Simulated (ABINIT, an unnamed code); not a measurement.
# Do two plane-wave codes agree on CdF2 (Fm-3m)?, part 2 of 2

Aim: repeat a many-body step on CdF2 (Fm-3m) in a second program.

ABINIT 10.8.3 and the unnamed code; PBE and many-body steps on it, plane waves. Known limits of the many-body steps: not at the basis limit; d shell near the gap, gap tends to lie low; no spin-orbit coupling; coarse k mesh.

So far. Step 3 (Screening, 4×4×4 mesh, 64 bands, screening to 141.5 eV): Local fields lower ε∞ by 5 %. On a Γ-centred mesh this coarse the value itself is usually too large, while a short band sum pulls it down. Step 4 (ABINIT, norm-conserving, Godby-Needs plasmon pole): The gap on the mesh goes from 3.12 eV to 5.34 eV, a correction of +2.22 eV.

### Step 6. ABINIT, norm-conserving, contour deformation

This step: G0W0 on PBE, plane waves, norm-conserving pseudopotentials.

run.abi reads:

```
acell 3*1.0 Angstrom
rprim 
  0.000000000000 2.694000000000 2.694000000000
  2.694000000000 -0.000000000000 2.694000000000
  2.694000000000 2.694000000000 -0.000000000000
ntypat 2
znucl 48 9
natom 3
typat 1 2 2
xred 
  0.000000000000 0.000000000000 0.000000000000
  0.250000000000 0.250000000000 0.250000000000
  0.750000000000 0.750000000000 0.750000000000
pp_dirpath "pseudos"
pseudos "Cd.upf, F.upf"
ecut 47
ngkpt 4 4 4
nshiftk 1
shiftk 0 0 0
kptopt 1
chksymbreak 0
istwfk *1
occopt 1
irdwfk 1
optdriver 4
nband 64
gwcalctyp 2
ecutsigx 47
symsigma 1
nkptgw 2
kptgw 
  -0.2500000000 0.5000000000 0.2500000000
  0.0000000000 0.0000000000 0.0000000000
bdgw 
  16 19
  15 21
ecuteps 5.2
irdscr 1
indata_prefix "in"
outdata_prefix "out"
tmpdata_prefix "tmp"
```

Run with:

```console
> OMP_NUM_THREADS=1 mpirun -n 4 abinit run.abi > log
```

Numbers of over 12 decimals in the logs are rounded to 6 here.

What it wrote:

```text
.Version 10.8.3 of ABINIT. v10.8.2 released Aug 2026.

 Symmetries : space group Fm -3 m (#225); Bravais cF (face-center cubic)
[... echo of the input left out ...]
== DATASET  1 ==================================================================
-   mpi_nproc: 4, omp_nthreads: 1 (-1 if OMP is not activated)

--- !DatasetInfo
iteration_state: {dtset: 1, }
dimensions: {natom: 3, nkpt: 8, mband: 64, nsppol: 1, nspinor: 1, nspden: 1, mpw: 4092, }
cutoff_energies: {ecut:  47.0, pawecutdg:  -1.0, }
electrons: {nelect:   3.40000000E+01, charge:   0.00000000E+00, occopt:   1.00000000E+00, tsmear:   1.00000000E-02, }

 SIGMA: Calculation of the GW corrections

 Based on a program developped by R.W. Godby, V. Olevano, G. Onida, and L. Reining.
 Incorporated in ABINIT by V. Olevano, G.-M. Rignanese, and M. Torrent.
.Using double precision arithmetic ; gwpc =  8

[... cell and pseudopotentials left out ...]
--------------------------------------------------------------------------------

 ==== K-mesh for the wavefunctions ====
 Number of points in the irreducible wedge :     8
[... list of points left out ...]
 Together with 48 symmetry operations and time-reversal symmetry
 yields    64 points in the full Brillouin Zone.

 ==== Q-mesh for screening function ====
 Number of points in the irreducible wedge :     8
[... list of points left out ...]
 Together with 48 symmetry operations and time-reversal symmetry
 yields    64 points in the full Brillouin Zone.

 vcoul_init : cutoff-mode = AUXILIARY_FUNCTION
 q-points for optical limit:   1
     1)      0.000010    0.000020    0.000030
 setmesh: FFT mesh size selected  =    45x   45x   45
          total number of points  =        91125

 Number of electrons calculated from density =   34.0000; Expected =   34.0000
[...]
number of omega for Sigma on real axis              0
 max omega for Sigma on real axis  [eV]           0.00
 zcut for avoiding poles [eV]                     0.10

 EPSILON^-1 parameters (SCR file):
 dimension of the eps^-1 matrix on file            169
 dimension of the eps^-1 matrix used               169
 number of plane-waves for wavefunctions          4015
 number of bands                                    64
 number of q-points in IBZ                           8
 number of frequencies                              24
 number of real frequencies                         16
 number of imag frequencies                          8

 matrix elements of self-energy operator (all in [eV])

 Perturbative Calculation

--- !SelfEnergy_ee
iteration_state: {dtset: 1, }
kpoint     : [  -0.250,    0.500,    0.250, ]
spin       : 1
KS_gap     :    8.101
QP_gap     :   11.311
Delta_QP_KS:    3.210
data: !SigmaeeData |
     Band     E0 <VxcDFT>   SigX SigC(E0)      Z dSigC/dE  Sig(E)    E-E0       E
       16   2.536 -23.138 -30.563   5.921   0.748  -0.337 -24.263  -1.125   1.411
       16   0.000   0.000   0.000  -0.001   0.000   0.000  -0.000  -0.000  -0.000
       17   3.135 -24.392 -31.575   5.729   0.763  -0.311 -25.501  -1.108   2.027
[...]
--- !SelfEnergy_ee
iteration_state: {dtset: 1, }
kpoint     : [   0.000,    0.000,    0.000, ]
spin       : 1
KS_gap     :    3.619
QP_gap     :    6.052
Delta_QP_KS:    2.433
data: !SigmaeeData |
     Band     E0 <VxcDFT>   SigX SigC(E0)      Z dSigC/dE  Sig(E)    E-E0       E
[...]
21  15.876 -10.202  -4.669  -3.947   0.838  -0.194  -8.874   1.328  17.204
       21   0.000   0.000   0.000  -0.018   0.000   0.000  -0.015  -0.015  -0.015

== END DATASET(S) ==============================================================
================================================================================

 -outvars: echo values of variables after computation  --------
           etotal      0.0000000000E+00
            nband          64
             nkpt           8
          spgroup         225
 [... the other variables as echoed above ...]

 Calculation completed.
```

Numbers from this step:

```
G0W0 gap on the points computed              : 5.323 eV
starting gap on the mesh                     : 3.124 eV
k of the valence top                         : -0.25, 0.5, 0.25
k of the conduction bottom                   : 0, 0, 0
Z at the valence top                         : 0.763
Z at the conduction bottom                   : 0.854
least direct G0W0 gap on the computed points : 6.052 eV
```

Against G0W0 in ABINIT (4×4×4 mesh, 64 bands, screening to 141.5 eV, Godby-Needs plasmon pole), the gap moves by −0.021 eV.

### Step 7. The unnamed code, norm-conserving, Godby-Needs plasmon pole

This step: unnamed code; G0W0 on PBE, plane waves, norm-conserving pseudopotentials.

Now the one-shot GW correction: screening in the RPA, then the self-energy of the levels asked for.

input.yaml reads:

```yaml
crystal:
  lattice:
    - [0.0, 2.694, 2.694]
    - [2.694, 0.0, 2.694]
    - [2.694, 2.694, 0.0]
  atoms:
    - { symbol: Cd, position: [0.0, 0.0, 0.0] }
    - { symbol: F, position: [0.25, 0.25, 0.25] }
    - { symbol: F, position: [0.75, 0.75, 0.75] }
kpoints:
  mp_grid: { grid: [4, 4, 4] }
hamiltonian:
  xc: pbe
  pseudopotentials: { kind: nc, accuracy: standard }
scf:
  occupations: { method: fixed }
gw:
  n_empty_bands: 47
  ecut_chi: 141.5
  qp_bands: [v2, c2]
  qp_kpoints: [[-0.25, 0.5, 0.25], [0.0, 0.0, 0.0]]
  screening: { model: godby_needs }
  pair_densities: pseudo
  plasmon_pole_fit_frequency: 34.6246
basis:
  ecutwfc: 1278.94
```

Run with:

```console
> dft run input.yaml --threads 4 --pin off --max-ram 5529MiB --backend cpu --events-out ev --progress --plain --runs-dir out
```

What it wrote:

```text
Warning: basis.ecutwfc = 1278.94 eV is below the records' recommended 1387.780699 eV, and the density's cutoff is lower with it unless basis.ecutrho_ratio is high enough to keep the records' density cutoff: compare with a run at a higher cutoff
Engine: dft, aarch64-unknown-linux-gnu
Pseudopotentials: kind: nc
Pseudopotential: Cd, nc, valence charge 20, recommended cutoff 1387.780699 eV (normal), Cd.nc.paw (PseudoDojo's, or run here from an input of PseudoDojo's; its table is named by hamiltonian.pseudopotentials.accuracy)
Pseudopotential: F, nc, valence charge 7, recommended cutoff 1142.878222 eV (normal), F.nc.paw (PseudoDojo's, or run here from an input of PseudoDojo's; its table is named by hamiltonian.pseudopotentials.accuracy)
Functional definition: PBE
  parameter kappa = 0.804
  parameter beta = 0.066725
  exchange = pbe_x(kappa = kappa, mu = beta*pi^2/3)
  correlation = pbe_c(beta = beta)
Crystal: 3 atoms, lattice volume = 39.104 Å³
Basis set: ecut = 1278.94 eV, 4015 PW (Γ)
Bands: 21, of which v1, the nominal top of the filled ones, is band 17 counted from 1 (16 counted from 0)
Symmetry: 48 space group operations
Space group: Fm-3m (ITA 225), of the structure as read, at distance tolerance 3.4e-5 Å
k-points: 8 of 64
Non-local potential: Cd, projectors of the file, l = 0: 2, l = 1: 2, l = 2: 2
Non-local potential: F, projectors of the file, l = 0: 2, l = 1: 2, l = 2: 1
Initial density: superposition of atomic densities (chi_scale 0.1, normalization cell, long waves kept (reshape's long-wave potential 0.00 eV rms))
Initial wavefunctions: pseudopotential atomic-orbital guess
Functional: x = pbe(κ = 0.804, μ = 0.219515), c = pbe(β = 0.066725)
SCF iter   1: F=—  HF=-6120.559471 eV  |F-HF|=—  |Δ(HF+E_count)|=         —  Δρ=2.30e-1  dr2=1.68e1  ethr=3.10e-3  ⟨swp⟩=5.4  Hψ=770  notcnv=0  defer=13
preconditioner: auto → none  [insulator: Δε(μ)=0.390 eV  Ē_g=17.273 eV  n_scr=14 (ndim 8)  ℏωp=30.3 eV  f_vac=0.095  ε∞_Penn≈4.1]
SCF iter   2: F=—  HF=-6115.798823 eV  |F-HF|=—  |Δ(HF+E_count)|=    4.76e0  Δρ=1.21e-1  dr2=3.41e0  ethr=3.10e-3  ⟨swp⟩=4.2  Hψ=495  notcnv=0  defer=15
SCF iter   3: F=—  HF=-6114.770587 eV  |F-HF|=—  |Δ(HF+E_count)|=    1.03e0  Δρ=2.12e-2  dr2=6.55e-2  ethr=3.10e-3  ⟨swp⟩=3.0  Hψ=355  notcnv=0  defer=15
SCF iter   4: F=—  HF=-6114.754137 eV  |F-HF|=—  |Δ(HF+E_count)|=   1.64e-2  Δρ=7.48e-3  dr2=5.80e-3  ethr=1.93e-4  ⟨swp⟩=2.8  Hψ=358  notcnv=0  defer=14
SCF iter   5: F=—  HF=-6114.753969 eV  |F-HF|=—  |Δ(HF+E_count)|=   1.69e-4  Δρ=9.87e-4  dr2=1.87e-4  ethr=1.71e-5  ⟨swp⟩=2.2  Hψ=324  notcnv=0  defer=14
SCF iter   6: F=—  HF=-6114.753925 eV  |F-HF|=—  |Δ(HF+E_count)|=   4.31e-5  Δρ=3.49e-4  dr2=1.79e-5  ethr=5.50e-7  ⟨swp⟩=3.0  Hψ=347  notcnv=0  defer=12
SCF iter   7: F=—  HF=-6114.753928 eV  |F-HF|=—  |Δ(HF+E_count)|=   2.87e-6  Δρ=3.67e-5  dr2=1.92e-7  ethr=5.25e-8  ⟨swp⟩=2.0  Hψ=291  notcnv=0  defer=7
SCF iter   8: F=-6114.753928 eV  HF=-6114.753928 eV  |F-HF|=1.97e-9  |Δ(HF+E_count)|=   1.62e-9  Δρ=4.26e-6  dr2=2.64e-9  ethr=2.94e-10  ⟨swp⟩=6.6  Hψ=716  notcnv=0
SCF 1 converged in 8 iterations: F = -6114.753928 eV  dr2 = 2.64e-9
NSCF: frozen V_eff on 8 k-points
G₀W₀ screening: q 1/8
[... further progress lines ...]
NSCF: frozen V_eff on 1 k-points
SCF converged after 8 iterations
Free energy (F): -6114.753928 eV
Harris-Foulkes:  -6114.753928 eV  (|F-HF|=1.97e-9)
Internal energy: -6114.753928 eV  (E = F + TS)
E sigma→0 (E₀):  -6114.753928 eV
Fermi energy:    6.530360 eV
--- Per-component energies (eV) ---
  E_band       = -477.552098
  E_kinetic    = 2563.437576
  E_local      = -5688.923099  (includes V_loc(G=0)·N_el)
  E_nonlocal   = -27.672830
  E_hartree    = 1794.718320
  E_xc         = -962.457261
  E_vxc        = -913.833347  (∫ρ·V_xc dr)
  E_ewald      = -3793.856633
  E_smearing   = -0.000000  (= −TS)
  E_closure    = 0.000000  (closes the sum)
  Σ components = -6114.753928   (vs F -6114.753928, Δ=0.00e0)
--- Band table (eV; the first three rows and the last of 8) ---
  k-point 0: bands = [... 13 lower, 5.5582, 6.0347, 6.0347, 6.0347, 9.6536, 19.2702, 19.2702, 19.2702]
  k-point 1: bands = [... 13 lower, 5.1743, 5.4144, 6.0814, 6.0814, 11.5203, 17.3744, 20.0925, 20.0925]
  k-point 2: bands = [... 13 lower, 4.6998, 4.6998, 6.1368, 6.1368, 13.7335, 15.7118, 21.0635, 21.0635]
  k-point 7: bands = [... 13 lower, 5.0118, 5.0118, 5.9313, 6.5304, 14.6306, 18.0587, 18.2532, 18.2532]
--- G₀W₀: ω_p = 34.6246 eV, 64 q-points, 47 empty bands' worth ---
  eigenvalues of the whole cell's RPA ε∞ on this k-mesh (on a slab, of 1 + 4πα/V) = 2.7602, 2.7602, 2.7602; static W/v taken at q = 0 is 0.362289
  GN-PPA: 482914/1434283 pairs with Re ω̃² < 0 across q-mesh
  bands read: the sum over 64 bands ends inside a degenerate multiplet in 1 slot, whose members it reads at an even weight; the widest, k=0: bands 63 to 65 (counted from 1) at 2/3 each
    ik  band        ε_KS         Σx   Σc(E_QP)       V_xc       Z   E_QP_lin       E_QP  E_QP is
     0    16      6.0347   -32.4459     6.0073   -24.9921  0.8121     4.5739     4.5881  root
     0    17      6.0347   -32.4459     6.0073   -24.9921  0.8121     4.5739     4.5881  root
     0    18      9.6536    -7.9389    -3.4302   -12.4032  0.8742    10.6906    10.6878  root
     0    19     19.2702    -4.6696    -4.1894   -10.2026  0.8773    20.6247    20.6137  root
     7    16      5.9313   -30.6849     6.3112   -23.1379  0.7901     4.6826     4.6954  root
     7    17      6.5304   -31.6976     6.1080   -24.3918  0.8000     5.3226     5.3324  root
     7    18     14.6306   -10.7467    -3.8383   -16.7521  0.8549    16.8191    16.7978  root
     7    19     18.0587    -6.3615    -3.5292   -10.9586  0.7807    19.0373    19.1267  root
```

It took 3.2 s on 4 threads; peak memory 0.37 GiB.

In the SCF lines HF is the Harris–Foulkes energy and dr2 the Hartree energy of the density residual, in eV; the loop may stop once dr2 is under the threshold and the program's other checks hold. Hψ counts applications of the Hamiltonian.

This step gave:

- G0W0 gap on the points computed: 5.355 eV
- starting gap on the mesh: 3.123 eV
- Z at the valence top: 0.8000
- Z at the conduction bottom: 0.8742
- k of the valence top: 0.25, -0.5, -0.25
- k of the conduction bottom: 0, 0, 0
- gap by the linearised equation: 5.368 eV

Against G0W0 in ABINIT (4×4×4 mesh, 64 bands, screening to 141.5 eV, Godby-Needs plasmon pole), the gap moves by +0.011 eV.

### Step 8. The unnamed code, PAW, contour deformation

This step: G0W0 on PBE, plane waves, PAW.

input.yaml, the sections that differ from step 7:

```yaml
hamiltonian:
  xc: pbe
gw:
  n_empty_bands: 47
  ecut_chi: 141.5
  qp_bands: [v2, c2]
  qp_kpoints: [[-0.25, 0.5, 0.25], [0.0, 0.0, 0.0]]
  screening: { model: contour_deformation }
# crystal, kpoints, scf: as in step 7
# basis: removed
```

What it wrote:

```text
[...]
Crystal: 3 atoms, lattice volume = 39.104 Å³
Basis set: ecut = 420 eV, 749 PW (Γ)
Bands: 21, of which v1, the nominal top of the filled ones, is band 17 counted from 1 (16 counted from 0)
Symmetry: 48 space group operations
[...]
k-points: 8 of 64
[...]
SCF iter   1: F=—  HF=-9872.133510 eV  |F-HF|=—  |Δ(HF+E_count)|=         —  Δρ=5.77e-4  dr2=2.39e-5  ethr=1.77e-3  ⟨swp⟩=4.2  Hψ=599  notcnv=0  defer=10
[...]
SCF iter   6: F=-9872.134477 eV  HF=-9872.134477 eV  |F-HF|=3.64e-10  |Δ(HF+E_count)|=  6.75e-10  Δρ=2.67e-6  dr2=1.35e-9  ethr=9.89e-11  ⟨swp⟩=4.2  Hψ=592  notcnv=0
SCF 1 converged in 6 iterations: F = -9872.134477 eV  dr2 = 1.35e-9
[...]
NSCF: frozen V_eff on 8 k-points
G₀W₀ screening: q 1/8
[... further progress lines ...]
[...]
SCF converged after 6 iterations
Free energy (F): -9872.134477 eV
[...]
Internal energy: -9872.134477 eV  (E = F + TS)
E sigma→0 (E₀):  -9872.134477 eV
Fermi energy:    6.444739 eV
[...]
--- Band table (eV; the first three rows and the last of 8) ---
  k-point 0: bands = [... 13 lower, 5.4675, 5.9469, 5.9469, 5.9469, 9.5444, 19.1450, 19.1450, 19.1450]
  k-point 1: bands = [... 13 lower, 5.0821, 5.3215, 5.9931, 5.9931, 11.4200, 17.2608, 19.9710, 19.9710]
  k-point 2: bands = [... 13 lower, 4.6049, 4.6049, 6.0487, 6.0487, 13.6401, 15.6044, 20.9475, 20.9475]
  k-point 7: bands = [... 13 lower, 4.9186, 4.9186, 5.8418, 6.4447, 14.5379, 17.9514, 18.1441, 18.1441]
--- G₀W₀: contour deformation, 6 samples at zero and on the imaginary axis and 3 off it, 64 q-points, 47 empty bands' worth ---
[...]
0    16      5.9469   -35.0464     6.1051   -27.6021  0.7727     4.5788     4.6077  root
     0    17      5.9469   -35.0464     6.1051   -27.6021  0.7727     4.5788     4.6077  root
     0    18      9.5444    -9.1915    -3.4696   -13.7740  0.8551    10.6667    10.6573  root
     0    19     19.1450    -5.4633    -4.2740   -11.0272  0.8412    20.4514    20.4349  root
     7    16      5.8418   -31.9587     6.4785   -24.3214  0.7489     4.6591     4.6831  root
     7    17      6.4447   -33.5346     6.2264   -26.1688  0.7627     5.2852     5.3054  root
     7    18     14.5379   -12.4412    -4.0212   -18.3999  0.8170    16.5330    16.4755  root
     7    19     17.9514    -7.1556    -3.5804   -11.7107  0.8310    18.9437    18.9261  root
```

It took 1.7 s on 4 threads; peak memory 0.28 GiB.

Numbers from this step:

- G0W0 gap on the points computed: 5.352 eV
- starting gap on the mesh: 3.100 eV
- Z at the valence top: 0.7627
- Z at the conduction bottom: 0.8551
- k of the valence top: 0.25, -0.5, -0.25
- k of the conduction bottom: 0, 0, 0
- gap by the linearised equation: 5.381 eV

Against G0W0 in ABINIT (4×4×4 mesh, 64 bands, screening to 141.5 eV, contour deformation), the gap moves by +0.029 eV.

### Step 9. The unnamed code, norm-conserving, contour deformation

This step: G0W0 on PBE, plane waves, norm-conserving pseudopotentials.

Edit input.yaml of step 8 so:

```diff
@@ -13,2 +13,3 @@
   xc: pbe
+  pseudopotentials: { kind: nc, accuracy: standard }
 scf:
@@ -21 +22,4 @@
   screening: { model: contour_deformation }
+  pair_densities: pseudo
+basis:
+  ecutwfc: 1278.94
```

What it wrote:

```text
[...]
Crystal: 3 atoms, lattice volume = 39.104 Å³
Basis set: ecut = 1278.94 eV, 4015 PW (Γ)
Bands: 21, of which v1, the nominal top of the filled ones, is band 17 counted from 1 (16 counted from 0)
Symmetry: 48 space group operations
[...]
k-points: 8 of 64
[...]
0    18      9.6536    -7.9389    -3.4238   -12.4032  0.8551    10.7023    10.6942  root
     0    19     19.2702    -4.6696    -4.2504   -10.2026  0.8414    20.5690    20.5527  root
     7    16      5.9313   -30.6849     6.3631   -23.1379  0.7516     4.7222     4.7474  root
     7    17      6.5304   -31.6976     6.1341   -24.3918  0.7656     5.3373     5.3587  root
     7    18     14.6306   -10.7467    -3.9975   -16.7521  0.8187    16.7009    16.6386  root
     7    19     18.0587    -6.3615    -3.5923   -10.9586  0.8324    19.0823    19.0636  root
[key lines of the parts left out:]
SCF converged after 8 iterations
Free energy (F): -6114.753928 eV
Fermi energy:    6.530360 eV
```

It took 3.4 s on 4 threads; peak memory 0.38 GiB.

Numbers from this step:

* G0W0 gap on the points computed: 5.336 eV
* starting gap on the mesh: 3.123 eV
* k of the valence top: 0.25, -0.5, -0.25
* k of the conduction bottom: 0, 0, 0
* gap by the linearised equation: 5.365 eV

Against G0W0 in ABINIT (4×4×4 mesh, 64 bands, screening to 141.5 eV, contour deformation), the gap moves by +0.013 eV.

### Step 10. Side by side

Times are wall times on the hardware named with each run, good to a factor of about two. A run's time includes the screening step that it read.

```csv
run,mesh,bands,screening cutoff (eV),DFT gap (eV),gap on the mesh (eV),direct (eV),ε∞ used,time
"ABINIT, norm-conserving, Godby-Needs plasmon pole",4×4×4,64,141.5,3.124,5.344,6.097,2.75,-
"ABINIT, norm-conserving, contour deformation",4×4×4,64,141.5,3.124,5.323,6.052,2.76,-
"unnamed code, norm-conserving, Godby-Needs plasmon pole",4×4×4,64,141.5,3.123,5.355,-,2.76,3.2 s
"unnamed code, PAW, contour deformation",4×4×4,64,141.5,3.100,5.352,-,2.78,1.7 s
"unnamed code, norm-conserving, contour deformation",4×4×4,64,141.5,3.123,5.336,-,2.76,3.4 s
```

### Step 11. Summary of results

```yaml
abinit_norm_conserving_godby_needs_plasmon_pole: 5.344 eV
abinit_norm_conserving_contour_deformation: 5.323 eV
dft_norm_conserving_godby_needs_plasmon_pole: 5.355 eV
dft_paw_contour_deformation: 5.352 eV
dft_norm_conserving_contour_deformation: 5.336 eV
known_limits: not at the basis limit; d shell near the gap, gap tends to lie low; no spin-orbit coupling; coarse k mesh
```

**Reading.** The unnamed code, norm-conserving, Godby-Needs plasmon pole lies +0.011 eV from ABINIT, norm-conserving, Godby-Needs plasmon pole; the starts differ by −0.001 eV and the shifts by +0.012 eV. The unnamed code solves the quasiparticle equation for its root while ABINIT linearises it; linearised, the unnamed code gives 5.368 eV, +0.024 eV from ABINIT. The unnamed code, PAW, contour deformation lies +0.029 eV from ABINIT, norm-conserving, contour deformation; the starts differ by −0.024 eV and the shifts by +0.053 eV. The unnamed code solves the quasiparticle equation for its root while ABINIT linearises it; linearised, the unnamed code gives 5.382 eV, +0.059 eV from ABINIT. The unnamed code, norm-conserving, contour deformation lies +0.013 eV from ABINIT, norm-conserving, contour deformation; the starts differ by −0.001 eV and the shifts by +0.013 eV. The unnamed code solves the quasiparticle equation for its root while ABINIT linearises it; linearised, the unnamed code gives 5.365 eV, +0.042 eV from ABINIT. Rows with PAW differ in potentials and in the treatment of core-valence exchange; only pairs with norm-conserving files and the same frequency model test the programs themselves. The unnamed code builds its density on the GW mesh itself and its time holds the whole chain; ABINIT read a density from a denser mesh. Bands and cutoff are finite, so the gap is not at the basis limit. The miss can reach some tenths of an eV and take either sign; the mesh is an error of its own. In the G0W0 runs levels were corrected at 2 k points alone, so a gap called «on the mesh» is the least over those, and an edge elsewhere would be missed. The 4×4×4 mesh is coarse for this cell (its supercell is 15 Å along the shortest edge). The RPA ε∞ on it, from the PBE start, is 2.76; such meshes misread the long-range screening, most where the gap is narrow. A d shell, filled or nearly so, lies near the gap. One-shot GW converges very slowly in bands there, not always from below, and on a semilocal start the gap tends to come out low; starts rich in exact exchange can overshoot instead. The many-body steps are scalar-relativistic: spin-orbit coupling is not in them.

[Paths, hosts, dates, memory and timing lines, banners, echoed tables and standing remarks are left out of the program output.]

[Logs are printed without paths, hosts, clocks, repeated set-up lines and the standing remarks that a program may print on its own settings, such as how far it seeks lower states.]

[Runs of the session that timed out or met a known fault of the program may be left out.]

[Hosts, paths, dates, database ids (printed as entryN), source tags and the programs' standing remarks are cut or masked in the printed files.]

[G0W0 gaps are taken among the corrected bands and points alone; a level outside them can change the order at an edge.]

[Where the unnamed code stands beside ABINIT at settings called matched, ABINIT's density can come from a denser mesh and the files from another edition; pairs whose starting gaps differed by over 0.03 eV were left out, so agreement reads better than it is.]
